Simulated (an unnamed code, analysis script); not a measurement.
**CrRh2S4: energy and field at fixed moment, checked by hand**

Runs at fixed total moment give both an energy and the field that holds the moment. Check by hand that one is the integral of the other for CrRh2S4, and predict a withheld energy.

Method: PBE with U = 1.75 eV on Cr d and U = 1 eV on Rh d, PAW set soft_2, in the unnamed code.

**1. Set-up**

Symmetry: C2/m, No. 12, monoclinic system. The conventional cell has a = 12.255 Å, b = 3.583 Å, c = 6.328 Å, α = 90.00°, β = 119.60°, γ = 90.00°. Nearest to Cr lie 6 S at 2.49 to 2.52 Å. Rh has 6 S at 2.38 to 2.53 Å nearest. Nearest to S lie 2 Cr at 2.49 Å and 3 Rh at 2.49 to 2.53 Å. Nearest to S lie 3 Rh at 2.38 to 2.41 Å and 1 Cr at 2.52 Å. Invented: CrRh2Se4 (C2/m) with S for Se. Farther neighbours and most contacts between anions are not listed.

The cell was made by swapping elements in a known structure type, so the compound is hypothetical in this form.

The cell of this run holds 7 atoms, 3 of them with a starting moment; values «a cell» refer to the cell of the run in question.

**2. One of the runs**

Input file input.yaml:

```yaml
crystal:
  lattice:
    - [6.127642, -1.791515, 0.0]
    - [6.127642, 1.791515, 0.0]
    - [-3.125922, 0.0, 5.502142]
  atoms:
    - { symbol: Cr, position: [0.0, 0.0, 0.0], spin: 0.4428 }
    - { symbol: Rh, position: [0.739837, 0.739837, 0.724529], spin: 0.1476 }
    - { symbol: Rh, position: [0.260163, 0.260163, 0.275471], spin: 0.1476 }
    - { symbol: S, position: [0.632693, 0.632693, 0.971573] }
    - { symbol: S, position: [0.367307, 0.367307, 0.028427] }
    - { symbol: S, position: [0.872051, 0.872051, 0.542756] }
    - { symbol: S, position: [0.127949, 0.127949, 0.457244] }
magnetization:
  spin_polarized: true
  initial_magnetization: 0.738
  spin_locking: { lock_magnetization: hard }
kpoints:
  mp_grid: { grid: [10, 10, 6] }
hamiltonian:
  xc: pbe
  hubbard:
    sites:
      - { species: Cr, l: d, u_eff: 1.75 }
      - { species: Rh, l: d, u_eff: 1.0 }
scf:
  occupations: { method: fermi_dirac, width: 0.02 }
  max_iter: 120
  convergence: { dr2_threshold: 1.0e-08 }
basis:
  ecutwfc: 420.0
```

Launch:

```
$ dft run input.yaml --threads 1 --pin off --max-ram 3072MiB --backend cpu --events-out ev --progress --plain --runs-dir out
```

Numbers of over 12 decimals in the logs are rounded to 6 here.

The log of the run:

```text
Cr: projections on atomic orbitals take those of the free atom [Ne] 3s2 3p6 3d5 4s1, of charge +0.00 (hamiltonian.pseudopotentials.projection_atoms); the dataset's partial waves leave at most 7.0e-7 of an orbital's norm unspanned inside its sphere
[...]
E_vhub       = -7.168754  (the Hubbard potential's part of the band-sum identity)
  E_paw        = -10773.444789  (= ΣΔE_a)
  E_vpaw       = -806.105598  (= ΣTr[D̂ρ^β])
  E_aug_tail   = 0.002124  (compensation charges beyond the density's cutoff)
  E_ewald      = -6238.651600
  E_smearing   = -0.005308  (= −TS)
  E_closure    = -0.000000  (closes the sum)
  Σ components = -19791.724768   (vs F -19791.724768, Δ=0.00e0)
Occupation matrices written to <dir>
[key lines of the parts left out:]
SCF converged after 21 iterations
Magnetization: 0.7380 μB (36.3690 up, 35.6310 down)
Free energy (F): -19791.724768 eV
Fermi energy:    11.116539 (↑ 10.580802, ↓ 11.652277) eV
```

It took 4.7 min on 1 thread of Arm Neoverse V1, shared host; peak memory 1.8 GiB.

**3. The table**

The runs differ in the fixed total moment M alone. Energies count from a run without spin. The field is B = (E_F↑ − E_F↓)/2μB.

| M (μB a cell) | E (meV a cell) | B (T) |
| --- | --- | --- |
| 0.738 | -407.06 | -9255 |
| 1.476 | ? | -7275 |
| 2.214 | -1049.02 | -6247 |
| 2.952 | -1283.75 | -4529 |
| 3.69 | -1424.90 | -1819 |
| 4.428 | -1259.98 | 8485 |
| 5.166 | -833.57 | 11240 |

Wanted: E at M = 1.476 μB.

**4. The relation**

Moving δN electrons from the down to the up channel costs (E_F↑ − E_F↓) δN and raises M by 2 μB δN, so dE/dM = (E_F↑ − E_F↓)/2μB = B, and one tesla is 0.05788 meV per μB. Between neighbours the trapezoid rule gives ΔE ≈ ½ (B₁ + B₂) ΔM × 0.05788:

| from M | to M | ΔE by the rule (meV) | ΔE of the runs (meV) |
| --- | --- | --- | --- |
| 0.738 | 1.476 | -353.07 | ? |
| 1.476 | 2.214 | -288.82 | ? |
| 2.214 | 2.952 | -230.16 | -234.73 |
| 2.952 | 3.69 | -135.59 | -141.15 |
| 3.69 | 4.428 | 142.37 | 164.92 |
| 4.428 | 5.166 | 421.29 | 426.41 |

So E(1.476) ≈ -407.06 + ½ × (-9255 + -7275) × 0.738 × 0.05788 = -760.1 meV.

**5. Where the field vanishes**

B changes sign from negative to positive between 3.69 and 4.428 μB, a minimum of E. Linear interpolation puts B = 0 at M = 3.69 + 1819 × 0.738 / 10304 = 3.82 μB.

**6. What came out**

- predicted energy: -760 meV
- computed energy: -760 meV
- moment at B = 0, by hand and by a free run: 3.82 and 3.97 μB

The rule predicts -760.1 meV, and the run gave -760.4 meV; the trapezoid rule takes B as linear between the points. A free run settled at 3.97 μB, against 3.82 μB by hand. From M = 0, with E = 0 and B = 0, the rule would give -198 meV at the first row against -407, so these runs don't join the state without spin smoothly. Only parallel starts were used; spin–orbit coupling and spin fluctuations are left out. Energies are free energies at a smearing of 0.02 eV, and with partly filled levels differences shift, at times strongly, as the smearing goes to zero.

[Logs and program files are shortened in this print: banners, set-up blocks, solver, clock and traceback lines can be left out without a mark of their own.]

[Logs are printed without paths, hosts, clocks, repeated set-up lines and the standing remarks that a program may print on its own settings, such as how far it seeks lower states.]

[Hosts, paths, dates, database ids (printed as entryN), source tags and the programs' standing remarks are cut or masked in the printed files.]
